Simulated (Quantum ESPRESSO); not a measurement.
# Collinear magnetic orders of Mn2N with Quantum ESPRESSO

Aim: find out which collinear order of Mn2N costs least.

Calculated with Quantum ESPRESSO 7.5; PBEsol with U = 4 eV on Mn d (ortho-atomic projectors); plane waves with GBRV 1.5 PBEsol potentials, no spin-orbit coupling.

This is a report of a sequence of runs, with most program output left out.

### 1. The structure

Symmetry: Pbcn, No. 60, orthorhombic system. Conventional cell: a = 4.391 Å, b = 5.623 Å, c = 4.872 Å, α = 90.00°, β = 90.00°, γ = 90.00°. Nearest to Mn lie 3 N at 1.95 to 1.98 Å. N has 6 Mn at 1.95 to 1.98 Å nearest. Farther neighbours and most contacts between anions are not listed.

As a file:

```cif
data_structure
_symmetry_space_group_name_H-M 'P 1'
_symmetry_Int_Tables_number 1
_cell_length_a 4.3907
_cell_length_b 5.6229
_cell_length_c 4.8725
_cell_angle_alpha 90.000
_cell_angle_beta 90.000
_cell_angle_gamma 90.000
_cell_volume 120.29
loop_
_atom_site_label
_atom_site_type_symbol
_atom_site_fract_x
_atom_site_fract_y
_atom_site_fract_z
_atom_site_occupancy
Mn1 Mn 0.74546 0.37653 0.08237 1
Mn2 Mn 0.24546 0.12347 0.91763 1
Mn3 Mn 0.75454 0.12347 0.58237 1
Mn4 Mn 0.25454 0.37653 0.41763 1
Mn5 Mn 0.74546 0.62347 0.58237 1
Mn6 Mn 0.24546 0.87653 0.41763 1
Mn7 Mn 0.75454 0.87653 0.08237 1
Mn8 Mn 0.25454 0.62347 0.91763 1
N9 N 0.00000 0.37217 0.75000 1
N10 N 0.50000 0.12783 0.25000 1
N11 N 0.00000 0.62783 0.25000 1
N12 N 0.50000 0.87217 0.75000 1
```

The cell comes from Materials Project 2023-11-01, a database of computed structures, and need not be the stable phase.

### 2. Run 1 (ferro ++++++++)

The signs are those of the starting moments on the seeded atoms, the atoms that are given a moment.

Contents of pw.in:

```
&CONTROL
  calculation = 'scf'
  prefix = 'pwscf'
  outdir = './tmp'
  pseudo_dir = './pseudo'
  disk_io = 'nowf'
/
&SYSTEM
  ibrav = 0
  celldm(1) = 8
  nat = 12
  ntyp = 2
  ecutwfc = 40
  ecutrho = 280
  nbnd = 105
  occupations = 'smearing'
  smearing = 'fd'
  degauss = 0.00367493
  nspin = 2
  starting_magnetization(1) = 0.3
  starting_magnetization(2) = 0
/
&ELECTRONS
  conv_thr = 2.4d-08
  electron_maxstep = 150
  mixing_beta = 0.3
/
ATOMIC_SPECIES
Mn     54.9380 mn_pbesol_v1.5.uspp.F.UPF
N      14.0070 n_pbesol_v1.2.uspp.F.UPF
CELL_PARAMETERS alat
   1.0371544611463    0.0000000000000    0.0000000000000
   0.0000000000000    1.3282226101311    0.0000000000000
   0.0000000000000    0.0000000000000    1.1509540518066
ATOMIC_POSITIONS crystal
Mn      0.7454643500    0.3765306000    0.0823664100
Mn      0.2454643500    0.1234694000    0.9176335900
Mn      0.7545356500    0.1234694000    0.5823664100
Mn      0.2545356500    0.3765306000    0.4176335900
Mn      0.7454643500    0.6234694000    0.5823664100
Mn      0.2454643500    0.8765306000    0.4176335900
Mn      0.7545356500    0.8765306000    0.0823664100
Mn      0.2545356500    0.6234694000    0.9176335900
N       0.0000000000    0.3721698000    0.7500000000
N       0.5000000000    0.1278302000    0.2500000000
N       0.0000000000    0.6278302000    0.2500000000
N       0.5000000000    0.8721698000    0.7500000000
K_POINTS automatic
4 4 4 0 0 0
HUBBARD {ortho-atomic}
U Mn-3d 4.0000
```

The run is started by

```console
$ OMP_NUM_THREADS=1 mpirun -n 4 pw.x -nk 4 -in pw.in > pw.out
```

The job ended after 2.4 min (4 MPI ranks of Intel Xeon Platinum 8488C (Sapphire Rapids), shared host; peak memory 1 GiB; 9.4 min of CPU time).

Spin moment in the atom's sphere by atom:

| atom | spin moment in the atom's sphere (μB) |
| --- | --- |
| Mn1 | 3.13 |
| Mn2 | 3.13 |
| Mn3 | 3.13 |
| Mn4 | 3.13 |
| Mn5 | 3.13 |
| Mn6 | 3.13 |
| Mn7 | 3.13 |
| Mn8 | 3.13 |
| N9 | -0.16 |
| N10 | -0.16 |
| N11 | -0.16 |
| N12 | -0.16 |

Numbers from this step:

- smearing term TS: 0.06972 eV
- magnetization: 27.73 μB
- absolute magnetization: 29.50 μB
- final state: ferromagnetic

### 3. Run 2 (antiferro +−+++−−−)

Contents of pw.in:

```
&CONTROL
  calculation = 'scf'
  prefix = 'pwscf'
  outdir = './tmp'
  pseudo_dir = './pseudo'
  disk_io = 'nowf'
/
&SYSTEM
  ibrav = 0
  celldm(1) = 8
  nat = 12
  ntyp = 3
  ecutwfc = 40
  ecutrho = 280
  nbnd = 87
  occupations = 'smearing'
  smearing = 'fd'
  degauss = 0.00367493
  nspin = 2
  starting_magnetization(1) = 0.3
  starting_magnetization(2) = -0.3
  starting_magnetization(3) = 0
/
&ELECTRONS
  conv_thr = 2.4d-08
  electron_maxstep = 150
  mixing_beta = 0.3
/
ATOMIC_SPECIES
Mn1    54.9380 mn_pbesol_v1.5.uspp.F.UPF
Mn2    54.9380 mn_pbesol_v1.5.uspp.F.UPF
N      14.0070 n_pbesol_v1.2.uspp.F.UPF
CELL_PARAMETERS alat
   1.0371544611463    0.0000000000000    0.0000000000000
   0.0000000000000    1.3282226101311    0.0000000000000
   0.0000000000000    0.0000000000000    1.1509540518066
ATOMIC_POSITIONS crystal
Mn1     0.7454643500    0.3765306000    0.0823664100
Mn2     0.2454643500    0.1234694000    0.9176335900
Mn1     0.7545356500    0.1234694000    0.5823664100
Mn1     0.2545356500    0.3765306000    0.4176335900
Mn1     0.7454643500    0.6234694000    0.5823664100
Mn2     0.2454643500    0.8765306000    0.4176335900
Mn2     0.7545356500    0.8765306000    0.0823664100
Mn2     0.2545356500    0.6234694000    0.9176335900
N       0.0000000000    0.3721698000    0.7500000000
N       0.5000000000    0.1278302000    0.2500000000
N       0.0000000000    0.6278302000    0.2500000000
N       0.5000000000    0.8721698000    0.7500000000
K_POINTS automatic
4 4 4 0 0 0
HUBBARD {ortho-atomic}
U Mn1-3d 4.0000
U Mn2-3d 4.0000
```

The job ended after 3.8 min (4 MPI ranks; peak memory 1 GiB).

Spin moment in the atom's sphere by atom:

| atom | spin moment in the atom's sphere (μB) |
| --- | --- |
| Mn1 | 3.31 |
| Mn2 | -3.24 |
| Mn3 | 3.32 |
| Mn4 | 3.21 |
| Mn5 | 3.24 |
| Mn6 | -3.31 |
| Mn7 | -3.21 |
| Mn8 | -3.32 |
| N9 | -0.04 |
| N10 | -0.02 |
| N11 | 0.02 |
| N12 | 0.04 |

Read from the output:

| Item | Value |
| --- | --- |
| smearing term TS | 0.03360 eV |
| magnetization | 0 μB |
| absolute magnetization | 31.40 μB |
| final state | antiferromagnetic |

### 4. Run 3 (antiferro +−+−+−−+)

Changes to pw.in since step 3:

```diff
@@ -40,3 +40,3 @@
 Mn1     0.7545356500    0.1234694000    0.5823664100
-Mn1     0.2545356500    0.3765306000    0.4176335900
+Mn2     0.2545356500    0.3765306000    0.4176335900
 Mn1     0.7454643500    0.6234694000    0.5823664100
@@ -44,3 +44,3 @@
 Mn2     0.7545356500    0.8765306000    0.0823664100
-Mn2     0.2545356500    0.6234694000    0.9176335900
+Mn1     0.2545356500    0.6234694000    0.9176335900
 N       0.0000000000    0.3721698000    0.7500000000
```

Wall time 3.7 min (4 MPI ranks); peak memory 1.1 GiB; 15 min of CPU time.

Spin moment in the atom's sphere by atom:

| atom | spin moment in the atom's sphere (μB) |
| --- | --- |
| Mn1 | 3.25 |
| Mn2 | -3.25 |
| Mn3 | 3.34 |
| Mn4 | -3.34 |
| Mn5 | 3.26 |
| Mn6 | -3.27 |
| Mn7 | -3.26 |
| Mn8 | 3.25 |
| N9 | -0.03 |
| N10 | 0.03 |
| N11 | 0.02 |
| N12 | -0.02 |

This step gave:

| Property | Result |
| --- | --- |
| smearing term TS | 0.03373 eV |
| magnetization | 0 μB |
| absolute magnetization | 31.62 μB |
| final state | antiferromagnetic |

### 5. The states side by side

An order is kept where moments of 0.15 μB or more survive with the typed signs; meshes match where a doubled cell samples the same k points as the first cell.

Orders:

| start | final state | typed order kept | energy over the lowest (meV a seeded atom) | largest site moment (μB) | net moment (μB a cell of the first run) | mesh matched | CPU time (s) |
| --- | --- | --- | --- | --- | --- | --- | --- |
| ferro ++++++++ | ferromagnetic | yes | 381.4 | 3.127 | 27.73 | yes | 566 |
| antiferro +-+++--- | antiferromagnetic | yes | 44.52 | 3.319 | 0 | yes | 920.6 |
| antiferro +-+-+--+ | antiferromagnetic | yes | 0 | 3.34 | 0 | yes | 881.6 |

### 6. The lowest state again, with its states saved

Changes to pw.in since step 4:

```diff
@@ -5,3 +5,3 @@
   pseudo_dir = './pseudo'
-  disk_io = 'nowf'
+  disk_io = 'low'
 /
@@ -14,3 +14,3 @@
   ecutrho = 280
-  nbnd = 87
+  nbnd = 91
   occupations = 'smearing'
```

Wall time 3.6 min (4 MPI ranks); peak memory 1 GiB.

Read from the output:

```
smearing term TS       : 0.03373 eV
magnetization          : 0 μB
absolute magnetization : 31.62 μB
final state            : antiferromagnetic
largest moment         : 3.340 μB
```

### 7. Another way to count moments

projwfc.x projects the saved states on orthogonalised atomic orbitals of the pseudopotential files.

Run time: 5.9 s. Hardware: 4 MPI ranks; peak memory 0.42 GiB.

| atom | moment in the sphere (μB) | Löwdin moment (μB) | Löwdin charge (e) |
| --- | --- | --- | --- |
| Mn1 | 3.253 | 3.921 | 14.840 |
| Mn2 | -3.253 | -3.921 | 14.840 |
| Mn3 | 3.340 | 4.114 | 14.806 |
| Mn4 | -3.339 | -4.114 | 14.806 |
| Mn5 | 3.265 | 3.955 | 14.823 |
| Mn6 | -3.265 | -3.955 | 14.823 |
| Mn7 | -3.255 | -3.961 | 14.841 |
| Mn8 | 3.255 | 3.961 | 14.841 |
| N9 | -0.032 | -0.052 | 5.312 |
| N10 | 0.032 | 0.052 | 5.312 |
| N11 | 0.025 | 0.033 | 5.308 |
| N12 | -0.025 | -0.033 | 5.308 |

### 8. Occupations of the corrected shells in the lowest state

Occupations of the Hubbard shells:

| block | type | shell | spin | electrons | occupation numbers |
| --- | --- | --- | --- | --- | --- |
| 1 | Mn1 | 3d | up | 4.669 | 0.876 0.904 0.949 0.966 0.974 |
| 1 | Mn1 | 3d | down | 0.823 | 0.083 0.088 0.140 0.181 0.331 |
| 2 | Mn2 | 3d | up | 0.823 | 0.083 0.088 0.140 0.181 0.331 |
| 2 | Mn2 | 3d | down | 4.669 | 0.876 0.904 0.949 0.966 0.974 |
| 3 | Mn1 | 3d | up | 4.683 | 0.886 0.909 0.948 0.967 0.973 |
| 3 | Mn1 | 3d | down | 0.7423 | 0.082 0.088 0.144 0.195 0.233 |
| 4 | Mn2 | 3d | up | 0.7423 | 0.082 0.088 0.144 0.195 0.233 |
| 4 | Mn2 | 3d | down | 4.683 | 0.886 0.909 0.948 0.967 0.973 |
| 5 | Mn1 | 3d | up | 4.654 | 0.873 0.893 0.945 0.971 0.973 |
| 5 | Mn1 | 3d | down | 0.7951 | 0.068 0.089 0.157 0.207 0.275 |
| 6 | Mn2 | 3d | up | 0.795 | 0.068 0.089 0.157 0.207 0.275 |
| 6 | Mn2 | 3d | down | 4.654 | 0.873 0.893 0.945 0.971 0.973 |
| 7 | Mn2 | 3d | up | 0.8169 | 0.076 0.099 0.123 0.187 0.332 |
| 7 | Mn2 | 3d | down | 4.661 | 0.892 0.899 0.937 0.966 0.967 |
| 8 | Mn1 | 3d | up | 4.661 | 0.892 0.899 0.937 0.966 0.967 |
| 8 | Mn1 | 3d | down | 0.8169 | 0.076 0.099 0.123 0.187 0.332 |

### 9. Results

```json
{"lowest state found": "antiferromagnetic (from antiferro +-+-+--+)", "largest site moment": "3.34 μB", "next state with moments": "antiferromagnetic, 44.5 meV a seeded atom higher"}
```

The largest moment reads 3.34 μB in the sphere and 4.11 μB by Löwdin projection; a site moment hangs on how space is shared out. Only these 3 starts were compared; other wavevectors, canted and longer-period orders were not.

[Logs and program files are shortened in this print: banners, set-up blocks, solver, clock and traceback lines can be left out without a mark of their own.]

[Logs are printed without paths, hosts, clocks, repeated set-up lines and the standing remarks that a program may print on its own settings, such as how far it seeks lower states.]

[Hosts, paths, dates, database ids (printed as entryN), source tags and the programs' standing remarks are cut or masked in the printed files.]

[Where a cell is said to come from a database of computed structures, the database is the Materials Project.]
